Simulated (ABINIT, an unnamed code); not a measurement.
# Ta (Im-3m): electron-phonon coupling, part 6 of 6

Wanted: the coupling constant λ of Ta (Im-3m) at ambient pressure.

ABINIT 10.8.3; DFT PBE, scalar-relativistic, plane waves, PseudoDojo norm-conserving pseudopotentials.

So far, electron-phonon coupling constant: step 10 (coupling on the Fermi surface) 0.790; step 11 (integration Gaussian, broadening 0.005 Ha) 0.891; step 12 (integration Gaussian, broadening 0.01 Ha) 0.905. Also logarithmic mean frequency weighted by the coupling (K): step 10 150; step 11 152; step 12 151.

### 15. The same in the unnamed code

A second program on the same cell, potentials, cutoff and meshes tests the implementation of the phonon response, not its convergence. Its couplings are summed in its own way.

This step: DFT PBE, scalar-relativistic, plane waves, PseudoDojo norm-conserving pseudopotentials (unnamed code).

Contents of input.yaml:

```yaml
crystal:
  lattice:
    - [-1.6598154515, 1.6598154515, 1.6598154515]
    - [1.6598154515, -1.6598154515, 1.6598154515]
    - [1.6598154515, 1.6598154515, -1.6598154515]
  atoms:
    - { symbol: Ta, position: [0.0, 0.0, 0.0] }
kpoints:
  mp_grid: { grid: [12, 12, 12] }
hamiltonian:
  xc: pbe
  pseudopotentials: { kind: nc, accuracy: standard }
scf:
  occupations: { method: gaussian, width: 0.27211 }
output:
  eigenvalues: true
basis:
  ecutwfc: 680.285
phonons:
  method: dfpt
  qmesh: [4, 4, 4]
  temperatures: { t_max: 1000, t_step: 50 }
  qpath:
    path:
      - [[0.0, 0.0, 0.0], [0.5, -0.5, 0.5], [0.0, 0.0, 0.5], [0.0, 0.0, 0.0], [0.25, 0.25, 0.25], [0.5, -0.5, 0.5]]
      - [[0.25, 0.25, 0.25], [0.0, 0.0, 0.5]]
    npoints: 10
  electrical_resistivity: { temperatures: [77, 300], mesh: [24, 24, 24] }
```

Launch:

```
> dft run input.yaml --threads 4 --pin off --max-ram 16384MiB --backend cpu --events-out ev --progress --plain --runs-dir out
```

Numbers of over 12 decimals in the logs are rounded to 6 here.

Log:

```text
Warning: basis.ecutwfc = 680.285 eV is below the records' recommended 789.130201 eV, and the density's cutoff is lower with it unless basis.ecutrho_ratio is high enough to keep the records' density cutoff: compare with a run at a higher cutoff
Engine: dft, aarch64-unknown-linux-gnu
Pseudopotentials: kind: nc
Pseudopotential: Ta, nc, valence charge 13, recommended cutoff 789.130201 eV (normal), Ta.nc.paw (PseudoDojo's, or run here from an input of PseudoDojo's; its table is named by hamiltonian.pseudopotentials.accuracy)
Functional definition: PBE
  parameter kappa = 0.804
  parameter beta = 0.066725
  exchange = pbe_x(kappa = kappa, mu = beta*pi^2/3)
  correlation = pbe_c(beta = beta)
Crystal: 1 atoms, lattice volume = 18.291 Å³
Basis set: ecut = 680.285 eV, 683 PW (Γ), exchange–correlation on 50×50×50 points (8 copies of the dense FFT grid, shifted against one another)
Bands: 11, of which v1, the nominal top of the filled ones, is band 7 counted from 1 (6 counted from 0)
Symmetry: 48 space group operations
k-points: 72 of 1728
Non-local potential: Ta, projectors of the file, l = 0: 2, l = 1: 2, l = 2: 2, l = 3: 2
Initial density: superposition of atomic densities (chi_scale 0.1, normalization cell)
Initial wavefunctions: pseudopotential atomic-orbital guess
Functional: x = pbe(κ = 0.804, μ = 0.219515), c = pbe(β = 0.066725)
SCF iter   1: F=—  HF=-1771.695273 eV  |F-HF|=—  |Δ(HF+E_count)|=         —  Δρ=4.16e-2  dr2=3.38e-1  ethr=3.10e-3  ⟨swp⟩=5.9  Hψ=5244  notcnv=0
preconditioner: auto → none  [metal: Δε(μ)=0.108 eV  Ē_g=8.406 eV  σ=0.272 eV  W_gap=0.21  n_scr=0 (ndim 8)  ℏωp=19.4 eV  f_vac=0.000  D(μ)=1.52/eV (n_scr^D=18)]
SCF iter   2: F=—  HF=-1771.578840 eV  |F-HF|=—  |Δ(HF+E_count)|=   1.16e-1  Δρ=1.50e-2  dr2=2.28e-2  ethr=2.60e-3  ⟨swp⟩=2.7  Hψ=1876  notcnv=0  defer=8
SCF iter   3: F=—  HF=-1771.576638 eV  |F-HF|=—  |Δ(HF+E_count)|=   2.20e-3  Δρ=4.31e-3  dr2=1.17e-3  ethr=1.75e-4  ⟨swp⟩=2.7  Hψ=1156  notcnv=0  defer=8
SCF iter   4: F=—  HF=-1771.576947 eV  |F-HF|=—  |Δ(HF+E_count)|=   3.08e-4  Δρ=3.37e-4  dr2=8.04e-6  ethr=9.02e-6  ⟨swp⟩=1.3  Hψ=861  notcnv=0  defer=8
SCF iter   5: F=—  HF=-1771.576952 eV  |F-HF|=—  |Δ(HF+E_count)|=   5.34e-6  Δρ=5.06e-5  dr2=6.13e-8  ethr=6.19e-8  ⟨swp⟩=2.3  Hψ=1306  notcnv=0  defer=8
SCF iter   6: F=—  HF=-1771.576953 eV  |F-HF|=—  |Δ(HF+E_count)|=   6.21e-7  Δρ=3.20e-5  dr2=2.78e-8  ethr=4.72e-10  ⟨swp⟩=2.4  Hψ=1324  notcnv=0  defer=8
SCF iter   7: F=—  HF=-1771.576953 eV  |F-HF|=—  |Δ(HF+E_count)|=   9.15e-9  Δρ=1.14e-5  dr2=3.60e-9  ethr=2.14e-10  ⟨swp⟩=1.9  Hψ=994  notcnv=0  defer=8
SCF iter   8: F=—  HF=-1771.576953 eV  |F-HF|=—  |Δ(HF+E_count)|=   1.58e-9  Δρ=2.12e-6  dr2=1.45e-10  ethr=2.77e-11  ⟨swp⟩=2.1  Hψ=1018  notcnv=0  defer=8
SCF iter   9: F=-1771.576953 eV  HF=-1771.576953 eV  |F-HF|=0.00e0  |Δ(HF+E_count)|=  4.59e-11  Δρ=1.92e-7  dr2=1.36e-12  ethr=1.00e-12  ⟨swp⟩=7.9  Hψ=4352  notcnv=0
SCF 1 converged in 9 iterations: F = -1771.576953 eV  dr2 = 1.36e-12
NSCF: frozen V_eff on 72 k-points
WARN: eigensolver did not converge in 10 slots of this pass, the one above among them; of largest residual over every band (k=24): 1 band(s) unlocked (lowest unlocked band 10, counted from 0; max residual 5.93e-3 eV among the unlocked bands, 5.93e-3 eV over every band); of lowest unlocked band (k=1): band 10
NSCF: frozen V_eff on 163 k-points
DFPT response loops at q = (0, 0, 0) (fractional): preconditioner auto → Kerker (q_TF=auto, 2.577 Å⁻¹) (partly filled bands, converged f_vac=0.000); β = 1.00, the filter's whole step (`scf.mixing.beta` (0.50) is not read by the response loops under this deck's `scf.mixing.preconditioner`; to damp them name `kerker` or `kerker_dos`, under which they read `scf.mixing.beta`, and type it under 1.00, their step now; both keys bind the ground state too); Broyden in place of MSR1
NSCF: frozen V_eff on 1872 k-points
DFPT response loops at q = (0, 0, 0.25) (fractional): mixed as the last ones told, above
NSCF: frozen V_eff on 952 k-points
DFPT response loops at q = (0, 0, -0.5) (fractional): mixed as the last ones told, above
NSCF: frozen V_eff on 3456 k-points
DFPT response loops at q = (0, 0.25, 0.25) (fractional): mixed as the last ones told, above
NSCF: frozen V_eff on 524 k-points
DFPT response loops at q = (0.25, 0.25, 0.25) (fractional): mixed as the last ones told, above
NSCF: frozen V_eff on 1020 k-points
DFPT response loops at q = (0.25, 0.25, -0.25) (fractional): mixed as the last ones told, above
NSCF: frozen V_eff on 1872 k-points
DFPT response loops at q = (0.25, -0.5, -0.5) (fractional): mixed as the last ones told, above
NSCF: frozen V_eff on 326 k-points
DFPT response loops at q = (-0.5, -0.5, -0.5) (fractional): mixed as the last ones told, above
SCF iter   1: F=—  HF=-1771.695273 eV  |F-HF|=—  |Δ(HF+E_count)|=         —  Δρ=4.16e-2  dr2=3.38e-1  ethr=3.10e-3  ⟨swp⟩=5.9  Hψ=5244  notcnv=0
SCF iter   2: F=—  HF=-1771.578840 eV  |F-HF|=—  |Δ(HF+E_count)|=   1.16e-1  Δρ=1.50e-2  dr2=2.28e-2  ethr=2.60e-3  ⟨swp⟩=2.7  Hψ=1876  notcnv=0  defer=8
SCF iter   3: F=—  HF=-1771.576638 eV  |F-HF|=—  |Δ(HF+E_count)|=   2.20e-3  Δρ=4.31e-3  dr2=1.17e-3  ethr=1.75e-4  ⟨swp⟩=2.7  Hψ=1156  notcnv=0  defer=8
SCF iter   4: F=—  HF=-1771.576947 eV  |F-HF|=—  |Δ(HF+E_count)|=   3.08e-4  Δρ=3.37e-4  dr2=8.04e-6  ethr=9.02e-6  ⟨swp⟩=1.3  Hψ=861  notcnv=0  defer=8
SCF iter   5: F=—  HF=-1771.576952 eV  |F-HF|=—  |Δ(HF+E_count)|=   5.34e-6  Δρ=5.06e-5  dr2=6.13e-8  ethr=6.19e-8  ⟨swp⟩=2.3  Hψ=1306  notcnv=0  defer=8
SCF iter   6: F=—  HF=-1771.576953 eV  |F-HF|=—  |Δ(HF+E_count)|=   6.21e-7  Δρ=3.20e-5  dr2=2.78e-8  ethr=4.72e-10  ⟨swp⟩=2.4  Hψ=1324  notcnv=0  defer=8
SCF iter   7: F=—  HF=-1771.576953 eV  |F-HF|=—  |Δ(HF+E_count)|=   9.15e-9  Δρ=1.14e-5  dr2=3.60e-9  ethr=2.14e-10  ⟨swp⟩=1.9  Hψ=994  notcnv=0  defer=8
SCF iter   8: F=—  HF=-1771.576953 eV  |F-HF|=—  |Δ(HF+E_count)|=   1.58e-9  Δρ=2.12e-6  dr2=1.45e-10  ethr=2.77e-11  ⟨swp⟩=2.1  Hψ=1018  notcnv=0  defer=8
SCF iter   9: F=-1771.576953 eV  HF=-1771.576953 eV  |F-HF|=2.27e-13  |Δ(HF+E_count)|=  4.87e-11  Δρ=1.95e-7  dr2=1.37e-12  ethr=1.00e-12  ⟨swp⟩=3.3  Hψ=2060  notcnv=0
SCF 2 converged in 9 iterations: F = -1771.576953 eV  dr2 = 1.37e-12
NSCF: frozen V_eff on 72 k-points
NSCF: frozen V_eff on 145 k-points
[...]
SCF converged after 9 iterations
Free energy (F): -1771.576953 eV
Harris-Foulkes:  -1771.576953 eV  (|F-HF|=0.00e0)
Internal energy: -1771.520809 eV  (E = F + TS)
E sigma→0 (E₀):  -1771.548881 eV
Entropy (-TS):   -0.056144 eV (-56.144 meV/atom)
Fermi energy:    18.142693 eV
--- Per-component energies (eV) ---
  E_band       = -110.332302
  E_kinetic    = 466.281097
  E_local      = -829.440257  (includes V_loc(G=0)·N_el)
  E_nonlocal   = 126.444287
  E_hartree    = 201.838446
  E_xc         = -402.727940
  E_vxc        = -277.294339  (∫ρ·V_xc dr)
  E_ewald      = -1333.916441
  E_smearing   = -0.056144  (= −TS)
  E_closure    = -0.000000  (closes the sum)
  Σ components = -1771.576953   (vs F -1771.576953, Δ=0.00e0)
--- Band table (eV; the first three rows and the last of 72) ---
  k-point 0: bands = [... 3 lower, -14.9772, 10.2810, 18.8719, 18.8719, 18.8719, 22.0934, 22.0934, 32.6669]
  k-point 1: bands = [... 3 lower, -14.9780, 10.5823, 18.6777, 18.8079, 19.1688, 21.7964, 22.0948, 32.9300]
  k-point 2: bands = [... 3 lower, -14.9793, 11.4158, 18.1923, 18.5033, 20.0387, 21.4256, 22.1333, 33.3786]
  k-point 71: bands = [... 3 lower, -15.7583, 14.4271, 14.4271, 24.8545, 24.8545, 24.8545, 26.5824, 26.5824]
--- Phonons (Γ-DFPT): 1 representative perturbation + reference (Σ response iterations 4) ---
  ASR residual: 1.685e-4 → 0.000e0 eV/Å²; symmetrization residual: 8.132e-20 eV/Å²
  ASR residual per site (eV/Å²): 1.68e-4
  Γ frequencies (cm⁻¹): 0.00 0.00 0.00
--- Phonons (arbitrary-q DFPT): 8 irreducible q on the 4×4×4 mesh ---
  q = [0.0000, 0.0000, 0.0000] (star 1, of the zone-centre solve; hermiticity 4.50e-25, symmetrization 8.04e-16): -0.00 -0.00 -0.00
  q = [0.0000, 0.0000, 0.2500] (star 12, 2 solved perturbations in 1446 linear systems a pass and spin channel, the states on 936 of 1728 k-point pairs; hermiticity 1.43e-13, symmetrization 1.43e-13, the responses' own estimated error 8.3e-8 eV/Å²): 58.58 75.42 111.43
  q = [0.0000, 0.0000, -0.5000] (star 6, 2 solved perturbations in 756 linear systems a pass and spin channel, the states on 476 of 1728 k-point pairs; hermiticity 1.17e-14, symmetrization 3.49e-14, the responses' own estimated error 9.5e-8 eV/Å²): 87.34 136.50 140.87
  q = [0.0000, 0.2500, 0.2500] (star 24, 2 solved perturbations in 2664 linear systems a pass and spin channel, the states on 1728 of 1728 k-point pairs; hermiticity 2.60e-10, symmetrization 6.06e-14, the responses' own estimated error 8.0e-8 eV/Å²): 90.18 101.89 145.12
  q = [0.2500, 0.2500, 0.2500] (star 2, 1 solved perturbation on 262 of 1728 k-point pairs; hermiticity 6.39e-14, symmetrization 2.83e-13, the responses' own estimated error 8.6e-8 eV/Å²): 118.94 118.94 118.94
  q = [0.2500, 0.2500, -0.2500] (star 6, 2 solved perturbations in 804 linear systems a pass and spin channel, the states on 510 of 1728 k-point pairs; hermiticity 3.87e-14, symmetrization 4.51e-14, the responses' own estimated error 7.8e-8 eV/Å²): 104.35 104.35 139.50
  q = [0.2500, -0.5000, -0.5000] (star 12, 2 solved perturbations in 1446 linear systems a pass and spin channel, the states on 936 of 1728 k-point pairs; hermiticity 2.08e-14, symmetrization 1.12e-14, the responses' own estimated error 8.5e-8 eV/Å²): 113.31 139.99 152.28
  q = [-0.5000, -0.5000, -0.5000] (star 1, 1 solved perturbation on 163 of 1728 k-point pairs; hermiticity 7.74e-15, symmetrization 3.18e-13, the responses' own estimated error 8.4e-8 eV/Å²): 163.37 163.37 163.37
  sum rule: each row above includes the acoustic sum rule's correction from the zone centre's row sums; it moved no ω² by more than (0.50 cm⁻¹)²
  mesh force constants: q→R imaginary residual 0.00e0; ASR residual 1.685e-4 → 0.000e0 eV/Å²; symmetrization residual 1.243e-14 eV/Å²
  interpolated dispersion: 62 rows × 3 modes
  density of states and harmonic sums: on the 28×28×28 q-mesh, interpolated from the force constants of a 4×4×4 supercell (no non-analytic term)
  largest difference from the sums on the solved wave vectors: F 1.60e-2 eV, S 2.01e-5 and C_V 4.31e-6 eV/K
  zero-point energy: 0.020721 eV/cell   skipped modes (ω ≤ 0): 3   left out of the sums: 4.56e-5 of the cell's modes: C_V's classical limit lies that fraction below 3 k_B per atom; for a crystal, a wire or a layer, F and S can be off by more, and a phonons.interpolated_qmesh denser along its periods is the remedy for the sampling
--- Electrical resistivity: potentials and phonons of a 4×4×4 supercell ---
  scattering by harmonic phonons alone, with no dipole-dipole term; scattering by other electrons, impurities, surfaces and spin disorder is left out, and so is spin–orbit coupling
  the resistivity is that of a variational response, whose dependence on the energy is improved iteratively
  at the Fermi level of each mesh (of a tensor a third of its trace):
           mesh   spin    states/(eV spin)  plasma energy (eV)         λ      λ_tr    ħω_log (meV)
       24×24×24                     0.6572              8.6770    0.9132    0.8760          12.385
       12×12×12                     0.6974              8.8701    0.9611    0.9303          12.454
          6×6×6                     0.7365              8.9833    0.9844    1.0180          12.520
  resistivity on the deck's mesh, µΩ·cm:
     T (K)       trace/3  mesh converged            xx            yy            zz    lowest order   relaxation time
     77.00      2.3800e0             yes      2.3800e0      2.3800e0      2.3800e0        2.5818e0          2.5117e0
    300.00      1.3318e1             yes      1.3318e1      1.3318e1      1.3318e1        1.3817e1          1.4059e1
  mean free path at 77 K (of a tensor a third of its trace): 21.0 nm by what each carries, 18.2 by the Fermi surface alone
  Hall coefficient in a weak field at 77 K (a third of the trace): 9.814e-11 m³/C (as a tensor it moves by 2.7 % between the two finest meshes); by each state's relaxation time: 9.714e-11 m³/C; by a constant relaxation time: 7.790e-11 m³/C
  mean free path at 300 K (of a tensor a third of its trace): 3.63 nm by what each carries, 3.24 by the Fermi surface alone
  Hall coefficient in a weak field at 300 K (a third of the trace): 9.962e-11 m³/C (as a tensor it moves by 2.8 % between the two finest meshes); by each state's relaxation time: 9.663e-11 m³/C; by a constant relaxation time: 7.777e-11 m³/C
  the resistivity times a path that all electrons share, by the Fermi surface of the deck's mesh alone (a third of the trace): 4.320e-16 Ω·m²
  not converged in the mesh (λ; λ_tr): between neighbouring meshes, the two finest first, λ moves by 5.25 % and 2.43 %, λ_tr by 6.21 % and 9.42 % and the resistivity by up to 1.74 % and 6.65 %; an estimate, no bound, puts it up to 9.6e-7 % above the Boltzmann equation's exact value after up to 3 iterations (at most 30 are made, fewer where the estimate is under 1.0e-6 % of each spin channel's own resistivity)
  vibrations of 64 cells: unjudged by the run; compare a larger repeat
  the changes of the potential over all sites missed a rigid shift's by 0.00 % (the site terms' by 0.00 %)
  at the force constants' own smearing the fine mesh and the k-points of their solves give squared frequencies that differ by 4.4 % of the larger at the most, at (0.25, 0.25, 0.25)
```

The job ended after 2.2 min (4 threads of Arm Neoverse V1, shared host; peak memory 2.7 GiB).

Read from the output:

| Property | Result |
| --- | --- |
| sum-rule residual before enforcement | 1.68e-4 eV/Å² |
| mean frequency | 111.4 cm⁻¹ |
| Debye temperature (second moment) | 215 K |
| logarithmic mean frequency | 105.9 cm⁻¹ |
| electron-phonon coupling constant | 0.9132 |
| logarithmic mean frequency weighted by the coupling | 143.7 K |
| lowest mode on the q mesh (acoustic ones at the zone centre apart) | 58.58 cm⁻¹ |
| vibrational entropy at 300 K | 42.16 J/(mol atoms K) |

The alpha^2 F has structure finer than the step of the table below, so its rows give means over 1 meV, whole bins alone (the curve runs from 0.039 to 20.2 meV). Peaks (meV: height): 11.5: 0.952, 17.2: 1.37, 17.6: 1.99.

Alpha^2 F against phonon energy; means over each step:

| phonon energy (meV) | alpha^2 F |
| --- | --- |
| 1 | 5.3e-4 |
| 2 | 0.00383 |
| 3 | 0.0104 |
| 4 | 0.0222 |
| 5 | 0.0411 |
| 6 | 0.0671 |
| 7 | 0.0997 |
| 8 | 0.130 |
| 9 | 0.160 |
| 10 | 0.220 |
| 11 | 0.578 |
| 12 | 0.597 |
| 13 | 0.422 |
| 14 | 0.433 |
| 15 | 0.425 |
| 16 | 0.476 |
| 17 | 1.01 |
| 18 | 1.07 |
| 19 | 0.170 |

### 16. The two compared: ABINIT PseudoDojo and the unnamed code, PseudoDojo

Worked out from the results:

```
root-mean-square difference             : 0.02 cm⁻¹
largest difference                      : 0.04 cm⁻¹
root-mean-square difference on the path : 0 cm⁻¹
largest difference on the path          : 0.1 cm⁻¹
```

The two runs side by side. Further quantities:

| quantity | ABINIT PseudoDojo | unnamed code, PseudoDojo |
| --- | --- | --- |
| λ | 0.7899 | 0.913 |
| ω_log (K) | 149.8 | 143.7 |

The interpolated bands of the two lie on top of each other.

At the solved wavevectors the largest difference (acoustic modes at Γ apart) is 0.02 % of the highest mode; λ differs by 13 %.

### 17. What came out

```json
{"space group after relaxation": "Im-3m", "volume per atom": "18.3 Å³", "q mesh": "4×4×4", "lowest mode on the q mesh (acoustic ones at the zone centre apart)": "58.6 cm⁻¹", "zero-point energy per atom": "20.7 meV", "heat capacity at 300 K": "24.3 J/(mol atoms K)", "vibrational entropy at 300 K": "42.1 J/(mol atoms K)", "electron-phonon coupling constant": "0.790", "logarithmic mean frequency weighted by the coupling": "149.8 K", "density of states at the Fermi level": "1.36 states/eV/cell", "imaginary modes on the q mesh": "none", "largest difference from the unnamed code, PseudoDojo": "0.04 cm⁻¹"}
```

**Reading.** The electron-phonon coupling of Ta (Im-3m) is intermediate, λ = 0.79 with ω_log = 150 K, which gives an estimated Tc of 5.5 K at μ* = 0.13; the meshes were not tested. Ta (Im-3m) is dynamically stable on the 4×4×4 mesh; its spectrum reaches 163 cm⁻¹. The base run prints -0.57 GPa, mostly the error of a finite basis; the relaxation, with a smoothed and higher cutoff, had brought the cell to rest. λ is 0.79 by tetrahedra on the dense mesh and 0.91 by the unnamed code's sums without a broadening; neither is converged in the meshes. ABINIT PseudoDojo and the unnamed code, PseudoDojo agree to 0.04 cm⁻¹ (0.02 % of the highest mode compared) on all solved modes but the acoustic ones at Γ. These are harmonic frequencies at zero temperature: anharmonic shifts and linewidths and thermal expansion are left out. Spin-orbit coupling is left out, which can matter for the heavy elements here. In a metal the frequencies hang on the k mesh and the smearing, most of all near Kohn anomalies. The unnamed code warns that the cutoff lies 14 % under the one recommended for these files; agreement at one cutoff is not convergence.

[Host names and launcher messages were left out of these logs when they were recorded.]

[Logs are printed without paths, hosts, clocks, repeated set-up lines and the standing remarks that a program may print on its own settings, such as how far it seeks lower states.]

[Hosts, paths, dates, database ids (printed as entryN), source tags and the programs' standing remarks are cut or masked in the printed files.]
